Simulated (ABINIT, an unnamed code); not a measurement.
# BeTe (F-43m): G0W0 on several meshes in ABINIT, part 2 of 2

How does the mesh move the gap of BeTe (F-43m)?

ABINIT 10.8.3.22 (patched build); LDA and many-body steps on it, plane waves. Known limits of the many-body steps: not at the basis limit; exchange with frozen shells missing; no spin-orbit coupling; coarse k mesh.

So far. Step 4 (4×4×4): The gap on the mesh goes from 1.77 eV to 3.04 eV, a correction of +1.27 eV. Step 5 (Empty states on the mesh, 6×6×6 mesh, 42 bands): On this mesh the gap is 1.775 eV.

The database entry behind the starting cell differs from later determinations by our own check (an axis about 1.5 % short against later determinations), so it need not match the best structure at ambient conditions.

### 7. 6×6×6

This step: G0W0 on LDA, plane waves, norm-conserving pseudopotentials.

File run.abi:

```
acell 3*1.0 Angstrom
rprim 
  -0.000000000000 2.770000000000 2.770000000000
  2.770000000000 -0.000000000000 2.770000000000
  2.770000000000 2.770000000000 -0.000000000000
ntypat 2
znucl 4 52
natom 2
typat 1 2
xred 
  0.000000000000 0.000000000000 0.000000000000
  0.250000000000 0.250000000000 0.250000000000
pp_dirpath "pseudos"
pseudos "Be.upf, Te.upf"
ecut 38
ngkpt 6 6 6
nshiftk 1
shiftk 0 0 0
kptopt 1
chksymbreak 0
istwfk *1
occopt 1
irdwfk 1
optdriver 4
nband 38
gwcalctyp 0
ecutsigx 38
symsigma 1
nkptgw 2
kptgw 
  0.0000000000 0.0000000000 0.0000000000
  0.5000000000 0.5000000000 0.0000000000
bdgw 
  8 13
  9 12
ecuteps 4.2
irdscr 1
ppmodel 1
indata_prefix "in"
outdata_prefix "out"
tmpdata_prefix "tmp"
```

On the command line:

```bash
$ abinit run.abi > log
```

Numbers of over 12 decimals in the logs are rounded to 6 here.

The log of the run:

```text
.Version 10.8.3.22 of ABINIT. v10.8.2 released Aug 2026.

 Symmetries : space group F-4 3 m (#216); Bravais cF (face-center cubic)
[... echo of the input left out ...]
== DATASET  1 ==================================================================
-   mpi_nproc: 1, omp_nthreads: -1 (-1 if OMP is not activated)

--- !DatasetInfo
iteration_state: {dtset: 1, }
dimensions: {natom: 2, nkpt: 16, mband: 38, nsppol: 1, nspinor: 1, nspden: 1, mpw: 3250, }
cutoff_energies: {ecut:  38.0, pawecutdg:  -1.0, }
electrons: {nelect:   2.00000000E+01, charge:   0.00000000E+00, occopt:   1.00000000E+00, tsmear:   1.00000000E-02, }

 SIGMA: Calculation of the GW corrections

 Based on a program developped by R.W. Godby, V. Olevano, G. Onida, and L. Reining.
 Incorporated in ABINIT by V. Olevano, G.-M. Rignanese, and M. Torrent.
.Using double precision arithmetic ; gwpc =  8

[... cell and pseudopotentials left out ...]
--------------------------------------------------------------------------------

 ==== K-mesh for the wavefunctions ====
 Number of points in the irreducible wedge :    16
[... list of points left out ...]
 Together with 24 symmetry operations and time-reversal symmetry
 yields   216 points in the full Brillouin Zone.

 ==== Q-mesh for screening function ====
 Number of points in the irreducible wedge :    16
[... list of points left out ...]
 Together with 24 symmetry operations and time-reversal symmetry
 yields   216 points in the full Brillouin Zone.

 vcoul_init : cutoff-mode = AUXILIARY_FUNCTION
 q-points for optical limit:   1
     1)      0.000010    0.000020    0.000030
 setmesh: FFT mesh size selected  =    45x   45x   45
          total number of points  =        91125

 Number of electrons calculated from density =   20.0000; Expected =   20.0000
[...]
number of omega for Sigma on real axis              0
 max omega for Sigma on real axis  [eV]           0.00
 zcut for avoiding poles [eV]                     0.10

 EPSILON^-1 parameters (SCR file):
 dimension of the eps^-1 matrix on file            113
 dimension of the eps^-1 matrix used               113
 number of plane-waves for wavefunctions          3143
 number of bands                                    38
 number of q-points in IBZ                          16
 number of frequencies                               2
 number of real frequencies                          1
 number of imag frequencies                          1

 matrix elements of self-energy operator (all in [eV])

 Perturbative Calculation

--- !SelfEnergy_ee
iteration_state: {dtset: 1, }
kpoint     : [   0.000,    0.000,    0.000, ]
spin       : 1
KS_gap     :    3.600
QP_gap     :    5.182
Delta_QP_KS:    1.582
data: !SigmaeeData |
     Band     E0 <VxcDFT>   SigX SigC(E0)      Z dSigC/dE  Sig(E)    E-E0       E
        8   4.477 -12.918 -15.363   1.673   0.808  -0.238 -13.541  -0.623   3.854
        9   4.477 -12.918 -15.363   1.673   0.808  -0.238 -13.541  -0.623   3.854
       10   4.477 -12.918 -15.363   1.673   0.808  -0.238 -13.541  -0.623   3.854
[...]
--- !SelfEnergy_ee
iteration_state: {dtset: 1, }
kpoint     : [   0.500,    0.500,    0.000, ]
spin       : 1
KS_gap     :    4.592
QP_gap     :    5.976
Delta_QP_KS:    1.385
data: !SigmaeeData |
     Band     E0 <VxcDFT>   SigX SigC(E0)      Z dSigC/dE  Sig(E)    E-E0       E
[...]
11   6.252  -9.279  -5.108  -3.361   0.818  -0.223  -8.616   0.663   6.915
       12   7.107  -9.995  -5.605  -3.418   0.812  -0.231  -9.205   0.789   7.896

== END DATASET(S) ==============================================================
================================================================================

 -outvars: echo values of variables after computation  --------
           etotal      0.0000000000E+00
            nband          38
             nkpt          16
          spgroup         216
 [... the other variables as echoed above ...]

 Calculation completed.
```

Hardware: 1 MPI rank of Intel Xeon Platinum 8259CL at 2.50GHz (Skylake/Cascade Lake), shared host.

Numbers from this step:

- G0W0 gap on the points computed: 3.061 eV
- starting gap on the mesh: 1.775 eV
- k of the valence top: 0, 0, 0
- k of the conduction bottom: 0.5, 0.5, 0
- Z at the valence top: 0.808
- Z at the conduction bottom: 0.818
- least direct G0W0 gap on the computed points: 5.182 eV

Against G0W0 in ABINIT (4×4×4 mesh, 38 bands, screening to 114.3 eV, Godby-Needs plasmon pole), the gap moves by +0.020 eV.

### 8. The runs together

```csv
run,mesh,bands,screening cutoff (eV),DFT gap (eV),gap on the mesh (eV),direct (eV),ε∞ used
4×4×4,4×4×4,38,114.3,1.775,3.041,5.169,9.26
6×6×6,6×6×6,38,114.3,1.775,3.061,5.182,7.52
```

### 9. Outcome

```
4×4×4        : 3.041 eV
6×6×6        : 3.061 eV
known limits : not at the basis limit; exchange with frozen shells missing; no spin-orbit coupling; coarse k mesh
```

**Reading.** 6×6×6: +0.020 eV against 4×4×4. Bands and cutoff are finite, so the gap is not at the basis limit. The miss can reach some tenths of an eV and take either sign; the mesh is an error of its own. In the G0W0 runs levels were corrected at 2 k points alone, so a gap called «on the mesh» is the least over those, and an edge elsewhere would be missed. The 4×4×4 mesh is coarse for this cell, which bears on the long-range parts of exchange and screening. The norm-conserving file of at least one element keeps a d shell over frozen s and p shells of the same row. Exchange with those shells is missing from the self-energy, an error of 0.3 to 0.9 eV in cases checked, whose sign depends on which edge lies on those atoms. The many-body steps are scalar-relativistic: spin-orbit coupling is not in them.

[Paths, hosts, dates, memory and timing lines, banners, echoed tables and standing remarks are left out of the program output.]

[Logs are printed without paths, hosts, clocks, repeated set-up lines and the standing remarks that a program may print on its own settings, such as how far it seeks lower states.]

[Runs of the session that timed out or met a known fault of the program may be left out.]

[Hosts, paths, dates, database ids (printed as entryN), source tags and the programs' standing remarks are cut or masked in the printed files.]

[G0W0 gaps are taken among the corrected bands and points alone; a level outside them can change the order at an edge.]

[Where the unnamed code stands beside ABINIT at settings called matched, ABINIT's density can come from a denser mesh and the files from another edition; pairs whose starting gaps differed by over 0.03 eV were left out, so agreement reads better than it is.]
